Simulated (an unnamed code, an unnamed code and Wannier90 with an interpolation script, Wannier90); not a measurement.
**MgF2 (Sellaite): quasiparticle bands by Wannier interpolation**

G0W0 gives levels on a mesh alone; what do the bands of MgF2 (Sellaite) look like between the points?

Method: PBE, Wannier functions and G0W0, plane waves, PAW, in the unnamed code.

## 1. Set-up

The structure is tetragonal, space group P4_2/mnm (No. 136). Conventional cell: a = 4.625 Å, b = 4.625 Å, c = 3.052 Å, α = 90.00°, β = 90.00°, γ = 90.00°. Nearest to Mg lie 6 F at 1.98 to 2.00 Å. F has 3 Mg at 1.98 to 2.00 Å nearest. Farther neighbours and most contacts between anions are not listed.

The cell and positions come from the Crystallography Open Database and are kept as given unless a step says otherwise. The default PAW set here is soft_2. Its files were made with PBE.

## 2. PBE bands

Levels along a band path, at the cheap level, show where the edges lie and whether the meshes to come will hold them.

This step: DFT, PBE, plane waves, PAW.

input.yaml

```yaml
crystal:
  lattice:
    - [4.625, 0.0, 0.0]
    - [0.0, 4.625, 0.0]
    - [0.0, 0.0, 3.052]
  atoms:
    - { symbol: Mg, position: [0.0, 0.0, 0.0] }
    - { symbol: Mg, position: [0.5, 0.5, 0.5] }
    - { symbol: F, position: [0.303, 0.303, 0.0] }
    - { symbol: F, position: [0.197, 0.803, 0.5] }
    - { symbol: F, position: [0.697, 0.697, 0.0] }
    - { symbol: F, position: [0.803, 0.197, 0.5] }
kpoints:
  mp_grid: { grid: [4, 4, 6] }
  band_path:
    path:
      - [[0.0, 0.0, 0.0], [0.0, 0.5, 0.0], [0.5, 0.5, 0.0], [0.0, 0.0, 0.0], [0.0, 0.0, 0.5], [0.0, 0.5, 0.5], [0.5, 0.5, 0.5], [0.0, 0.0, 0.5]]
      - [[0.0, 0.5, 0.0], [0.0, 0.5, 0.5]]
      - [[0.5, 0.5, 0.0], [0.5, 0.5, 0.5]]
    npoints: 10
hamiltonian:
  xc: pbe
scf:
  occupations: { method: fermi_dirac, width: 0.02 }
  n_extra_bands: 34
output:
  eigenvalues: true
  fatbands: true
  write_density: true
  write_potential: true
  elf: true
  volumetric_format: npy
```

The run is started by

```sh
> dft run input.yaml --threads 8 --pin off --max-ram 18432MiB --backend cpu --events-out ev --progress --plain --runs-dir out
```

Numbers of over 12 decimals in the logs are rounded to 6 here.

The log of the run:

```text
scf.n_extra_bands = 34 over 24 filled bands (N_el = 48.0): the run solves 58 bands
Engine: dft, aarch64-unknown-linux-gnu
Pseudopotentials: kind: paw
Pseudopotential: Mg, paw, valence charge 10, recommended cutoff 420 eV (normal), Mg.paw
Pseudopotential: F, paw, valence charge 7, recommended cutoff 420 eV (normal), F.paw
Functional definition: PBE
  parameter kappa = 0.804
  parameter beta = 0.066725
  exchange = pbe_x(kappa = kappa, mu = beta*pi^2/3)
  correlation = pbe_c(beta = beta)
Crystal: 6 atoms, lattice volume = 65.284 Å³
Basis set: ecut = 420 eV, 1259 PW (Γ)
Bands: 58, of which v1, the nominal top of the filled ones, is band 24 counted from 1 (23 counted from 0)
Symmetry: 16 space group operations
Space group: P42/mnm (ITA 136), of the structure as read, at distance tolerance 4.0e-5 Å
k-points: 24 of 96
Non-local potential: Mg, projectors of the file, l = 0: 3, l = 1: 2, l = 2: 1
Non-local potential: F, projectors of the file, l = 0: 2, l = 1: 2, l = 2: 1
PAW form: soft (Blöchl's): semilocal exchange-correlation on the pseudo side does not see the compensation charge
PAW one-centre angular grid: Mg, 110 points (default); XC on 64 Gauss nodes
PAW one-centre angular grid: F, 110 points (default); XC on 64 Gauss nodes
Initial density: superposition of atomic densities (neutral atoms: chi_scale 0, normalization atom), corrected by the library's trained network
Initial wavefunctions: pseudopotential atomic-orbital guess
Functional: x = pbe(κ = 0.804, μ = 0.219515), c = pbe(β = 0.066725)
SCF iter   1: F=—  HF=-7091.070028 eV  |F-HF|=—  |Δ(HF+E_count)|=         —  Δρ=6.79e-4  dr2=1.73e-4  ethr=1.77e-3  ⟨swp⟩=6.0  Hψ=6674  notcnv=0  defer=312
preconditioner: auto → Resta (q_TF=auto, 2.592 Å⁻¹)  ε∞=1.7  [insulator: Δε(μ)=7.128 eV  Ē_g=31.187 eV  σ=0.020 eV  W_gap=1.00  n_scr=18 (ndim 8)  ℏωp=26.0 eV  f_vac=0.092  D(μ)=0.00/eV (n_scr^D=0)  ε∞_Penn≈1.7]
SCF iter   2: F=—  HF=-7091.070175 eV  |F-HF|=—  |Δ(HF+E_count)|=   1.47e-4  Δρ=3.84e-4  dr2=6.62e-5  ethr=3.61e-7  ⟨swp⟩=2.5  Hψ=2286  notcnv=0  defer=584
SCF iter   3: F=—  HF=-7091.070340 eV  |F-HF|=—  |Δ(HF+E_count)|=   1.65e-4  Δρ=2.38e-4  dr2=2.05e-5  ethr=1.38e-7  ⟨swp⟩=2.0  Hψ=1295  notcnv=0  defer=584
SCF iter   4: F=—  HF=-7091.070334 eV  |F-HF|=—  |Δ(HF+E_count)|=   5.51e-6  Δρ=3.49e-5  dr2=3.63e-7  ethr=4.27e-8  ⟨swp⟩=2.0  Hψ=1064  notcnv=0  defer=584
SCF iter   5: F=—  HF=-7091.070335 eV  |F-HF|=—  |Δ(HF+E_count)|=   1.33e-7  Δρ=1.92e-5  dr2=1.23e-7  ethr=7.57e-10  ⟨swp⟩=2.0  Hψ=1186  notcnv=0  defer=584
SCF iter   6: F=-7091.070335 eV  HF=-7091.070335 eV  |F-HF|=1.94e-9  |Δ(HF+E_count)|=   1.82e-7  Δρ=4.70e-6  dr2=6.79e-9  ethr=2.08e-10  ⟨swp⟩=10.7  Hψ=7356  notcnv=0
SCF 1 converged in 6 iterations: F = -7091.070335 eV  dr2 = 6.79e-9
[...]
NSCF: frozen V_eff on 93 k-points
SCF converged after 6 iterations
Free energy (F): -7091.070335 eV
Harris-Foulkes:  -7091.070335 eV  (|F-HF|=1.94e-9)
Internal energy: -7091.070335 eV  (E = F + TS)
E sigma→0 (E₀):  -7091.070335 eV
Fermi energy:    6.006946 eV
--- Per-component energies (eV) ---
  E_band       = -818.075290
  E_kinetic    = 987.640853
  E_local      = -5308.388377  (includes V_loc(G=0)·N_el)
  E_nonlocal   = 483.940481
  E_hartree    = 1914.121225
  E_xc         = -380.941355
  E_vxc        = -488.810426  (∫ρ·V_xc dr)
  E_paw        = -1387.886687  (= ΣΔE_a)
  E_vpaw       = -320.712886  (= ΣTr[D̂ρ^β])
  E_aug_tail   = 0.008348  (compensation charges beyond the density's cutoff)
  E_ewald      = -3399.564823
  E_smearing   = -0.000000  (= −TS)
  E_closure    = 0.000000  (closes the sum)
  Σ components = -7091.070335   (vs F -7091.070335, Δ=0.00e0)
--- Band table (eV; the first three rows and the last of 24) ---
  k-point 0: bands = [... 20 lower, 1.7170, 2.1202, 2.1202, 2.4396, 9.5742, 14.7310, 14.7310, 16.2111, ... 30 higher]
  k-point 1: bands = [... 20 lower, 1.2334, 2.0290, 2.0290, 2.3048, 10.3702, 15.3341, 15.3341, 16.5084, ... 30 higher]
  k-point 2: bands = [... 20 lower, 0.8512, 1.7869, 1.7869, 1.9039, 12.1960, 16.0854, 16.6421, 16.6421, ... 30 higher]
  k-point 23: bands = [... 20 lower, 1.8323, 1.8323, 1.9617, 1.9617, 15.7851, 15.7851, 15.7921, 15.7921, ... 30 higher]
```

The job ended after 2.8 s (8 threads of Arm Neoverse V1, shared host; peak memory 0.5 GiB; 20 s of CPU time).

Reading the cycles: dr2 is the Hartree energy of the density residual (eV), the measure of convergence; HF is the Harris–Foulkes estimate of the energy, which meets the free energy F at convergence.

Numbers from this step:

```yaml
filled_bands: 24
gap: 7.135 eV
valence_top_at: Γ
conduction_bottom_at: Γ
least_direct_gap: 7.135 eV
```

The gap is direct, at Γ.

Electronic bands along the path, in eV, zero at the top of the highest nominally filled band:

```
    point  band 21  band 22  band 23  band 24  band 25  band 26  band 27  band 28
        Γ    -0.72    -0.32    -0.32     0.00     7.13    12.29    12.29    13.77
  halfway    -0.82    -0.80    -0.36    -0.15     7.88    11.30    12.68    13.92
        X    -0.97    -0.97    -0.38    -0.38     9.54     9.54    13.54    13.54
  halfway    -1.06    -1.06    -0.51    -0.51    10.04    10.04    12.74    12.74
        M    -0.94    -0.94    -0.77    -0.77    11.25    11.25    11.33    11.33
  halfway    -1.06    -0.88    -0.49    -0.27     8.52    11.68    11.75    13.76
        Γ    -0.72    -0.32    -0.32     0.00     7.13    12.29    12.29    13.77
  halfway    -1.60    -0.52    -0.52    -0.30     8.77    13.52    13.52    14.07
        Z    -1.15    -1.15    -0.85    -0.85    11.87    11.87    14.99    14.99
  halfway    -0.94    -0.94    -0.76    -0.76    12.16    12.16    14.50    14.50
        R    -0.73    -0.73    -0.66    -0.66    12.78    12.78    13.49    13.49
  halfway    -0.71    -0.71    -0.57    -0.57    12.93    12.93    13.51    13.51
        A    -0.61    -0.61    -0.48    -0.48    13.35    13.35    13.35    13.35
  halfway    -0.87    -0.76    -0.70    -0.69    12.35    12.44    14.26    14.54
        Z    -1.15    -1.15    -0.85    -0.85    11.87    11.87    14.99    14.99
jump to X    -0.97    -0.97    -0.38    -0.38     9.54     9.54    13.54    13.54
  halfway    -0.92    -0.92    -0.47    -0.47    10.70    10.70    14.60    14.60
        R    -0.73    -0.73    -0.66    -0.66    12.78    12.78    13.49    13.49
jump to M    -0.94    -0.94    -0.77    -0.77    11.25    11.25    11.33    11.33
  halfway    -0.69    -0.69    -0.62    -0.62    12.13    12.13    12.21    12.21
        A    -0.61    -0.61    -0.48    -0.48    13.35    13.35    13.35    13.35
```

ELF in the ab plane at fractional z = 0.000, with atoms of Mg and F within 0.2 Å of it. It is the smooth field of the valence electrons, not physical close to the nuclei.

Ten even steps from '0' (0.01) to '9' (0.80), each cell a mean:
```
44100000233024
32000003788512
00000016999950
00000028977983
00000027987983
00001004899972
00255411478630
03799961022100
05998994000000
16996895100000
03999995000000
21499972000001
43136530000024
24201000000034
```
Columns run along a (4.6 Å), rows up along b (4.6 Å). Atoms in or near the plane, at fractional coordinates: Mg at (0.00, 0.00), F at (0.30, 0.30), F at (0.70, 0.70).

Valence density in the ab plane at fractional z = 0.000, with atoms of Mg and F within 0.2 Å of it. It is the smooth field of the valence electrons, not physical close to the nuclei.

Values in e/Å³, 14 rows by 14 columns, each cell a mean:
```
16  6  0  0  0  0  0  0  0  0  0  0  2 10
 3  1  0  0  0  0  0  0  0  1  1  0  0  2
 0  0  0  0  0  0  0  0  1  3  4  2  0  0
 0  0  0  0  0  0  0  1  3 10 10  4  1  0
 0  0  0  0  0  0  0  1  3  9 10  3  1  0
 0  0  0  0  0  0  0  0  1  3  3  1  0  0
 0  0  0  0  0  0  0  0  0  1  1  0  0  0
 0  0  0  1  2  1  0  0  0  0  0  0  0  0
 0  0  1  5  8  5  1  0  0  0  0  0  0  0
 0  0  2  7 12  8  2  0  0  0  0  0  0  0
 0  0  1  4  7  5  1  0  0  0  0  0  0  0
 1  0  0  1  2  1  0  0  0  0  0  0  0  0
 9  3  0  0  0  0  0  0  0  0  0  0  1  6
26  9  1  0  0  0  0  0  0  0  0  0  3 16
```
Columns run along a (4.6 Å), rows up along b (4.6 Å). Atoms in or near the plane, at fractional coordinates: Mg at (0.00, 0.00), F at (0.30, 0.30), F at (0.70, 0.70).

## 3. Overlaps and projections on 8×8×12

This step: overlaps and projections of PBE states for Wannier90, plane waves, PAW.

input.yaml, the sections that differ from step 2:

```yaml
kpoints:
  mp_grid: { grid: [4, 4, 6] }
scf:
  occupations: { method: fixed }
  n_extra_bands: 34
output:
  wannier:
    kmesh: [8, 8, 12]
    projections: [{ species: F, l: p, shell: 2 }, { species: Mg, l: s, shell: 3 }]
    minimise: false
    seedname: w
    disentanglement: { window: [-1.77, 18.93], frozen_window: [-1.77, 11.97] }
# crystal, hamiltonian: as in step 2
```

The log of the run:

```text
[...]
Crystal: 6 atoms, lattice volume = 65.284 Å³
Basis set: ecut = 420 eV, 1259 PW (Γ)
Bands: 58, of which v1, the nominal top of the filled ones, is band 24 counted from 1 (23 counted from 0)
Symmetry: 16 space group operations
[...]
k-points: 24 of 96
[...]
--- Band table (eV; the first three rows and the last of 24) ---
  k-point 0: bands = [... 20 lower, 1.7170, 2.1202, 2.1202, 2.4396, 9.5742, 14.7310, 14.7310, 16.2111, ... 30 higher]
  k-point 1: bands = [... 20 lower, 1.2334, 2.0290, 2.0290, 2.3048, 10.3702, 15.3341, 15.3341, 16.5084, ... 30 higher]
  k-point 2: bands = [... 20 lower, 0.8512, 1.7869, 1.7869, 1.9039, 12.1960, 16.0854, 16.6421, 16.6421, ... 30 higher]
  k-point 23: bands = [... 20 lower, 1.8323, 1.8323, 1.9617, 1.9617, 15.7851, 15.7851, 15.7921, 15.7921, ... 30 higher]
[key lines of the parts left out:]
SCF converged after 6 iterations
Free energy (F): -7091.070335 eV
Fermi energy:    2.439571 eV
```

The job ended after 11 s (8 threads; peak memory 1.3 GiB).

[end of part 1 of 3]

[Paths, hosts, dates, memory and timing lines, banners, echoed tables and standing remarks are left out of the program output.]

[Logs are printed without paths, hosts, clocks, repeated set-up lines and the standing remarks that a program may print on its own settings, such as how far it seeks lower states.]

[Runs of the session that timed out or met a known fault of the program may be left out.]

[Hosts, paths, dates, database ids (printed as entryN), source tags and the programs' standing remarks are cut or masked in the printed files.]
